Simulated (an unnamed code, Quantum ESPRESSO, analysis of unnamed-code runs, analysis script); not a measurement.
Entries from a set of simulations; values are calculated unless marked as measured.

**Where V_O puts its levels in Li2O (Fm-3m) (Quantum ESPRESSO)**

The cell holds 80 atoms: 54 Li and 26 O. Cell: a = 9.719 Å, b = 9.719 Å, c = 9.719 Å, α = 60.0°, β = 60.0°, γ = 60.0°. It derives from Li2O (space group Fm-3m). Nearest the centre at fractional (0.667, 0.333, 0.667): Li31 at 2.16 Å, Li62 at 2.16 Å, Li68 at 2.16 Å, Li44 at 2.16 Å, Li58 at 2.17 Å, Li34 at 2.17 Å, Li40 at 2.17 Å, Li71 at 2.17 Å. The cell carries charge +1.

```
method                                                                                                     : Quantum ESPRESSO plane-wave DFT, PBEsol, GBRV 1.5 PBEsol potentials; relaxation of all atoms of a defect supercell at fixed charge in a uniform background (and 2 further levels or steps)
program                                                                                                    : Quantum ESPRESSO 7.5 and analysis script
settings of one run                                                                                        : k points one point (1/4, 1/4, 1/4), cutoff 544.228 eV, 163 bands, potential files O: o_pbesol_v1.2.uspp.F.UPF, Li: li_pbesol_v1.4.uspp.F.UPF, valence O: 6.0, Li: 3.0 e, potential kinds O: us, Li: us, pp set GBRV 1.5 PBEsol, ecut scale 0.9, cell from relaxed with Quantum ESPRESSO at this level in an earlier run
cost                                                                                                       : 4 runs, 5.7 min in all on 4 MPI ranks of Intel Xeon Platinum 8488C (Sapphire Rapids), shared host (the runs of this entry)
notes                                                                                                      : The cell carries charge +1 in a uniform background. The program’s warnings: the system is metallic, specify occupations. Of the steps between neighbouring charges, (0/−1) (5.58 eV) lies outside the gap. Where such a step puts a carrier into a host band, it costs more at these k-points than at the band edge (no band-filling term is applied), and its value means little; where the carrier stays bound, the too small gap or a large relaxation puts the step outside. Keep in mind: one k-point off the zone centre stands for the whole zone; the host was not tested for a distortion of lower energy; PBEsol makes the gap too small and tends to spread out bound carriers.
gap of the host                                                                                            : 4.89 eV
level (plus 2/plus 1)                                                                                      : 1.23 eV above the valence top
level (plus 1/0)                                                                                           : 2.55 eV above the valence top
formation energy at charge plus 2, Fermi level at the valence top, the exchanged atoms from their elements : 2.83 eV
formation energy at charge plus 1, Fermi level at the valence top, the exchanged atoms from their elements : 4.06 eV
formation energy at charge 0, Fermi level at the valence top, the exchanged atoms from their elements      : 6.61 eV
```

With Quantum ESPRESSO, V_O has (+2/+1) at 1.23 and (+1/0) at 2.55 eV above the valence top, in a gap of 4.89 eV (charges −1 to +2 were run). The largest correction, 0.876 eV at charge +2, is 1.294 eV from the point charge and -0.417 eV from the shift.

[Logs are printed without paths, hosts, clocks, repeated set-up lines and the standing remarks that a program may print on its own settings, such as how far it seeks lower states.]

[Hosts, paths, dates, database ids (printed as entryN), source tags and the programs' standing remarks are cut or masked in the printed files.]
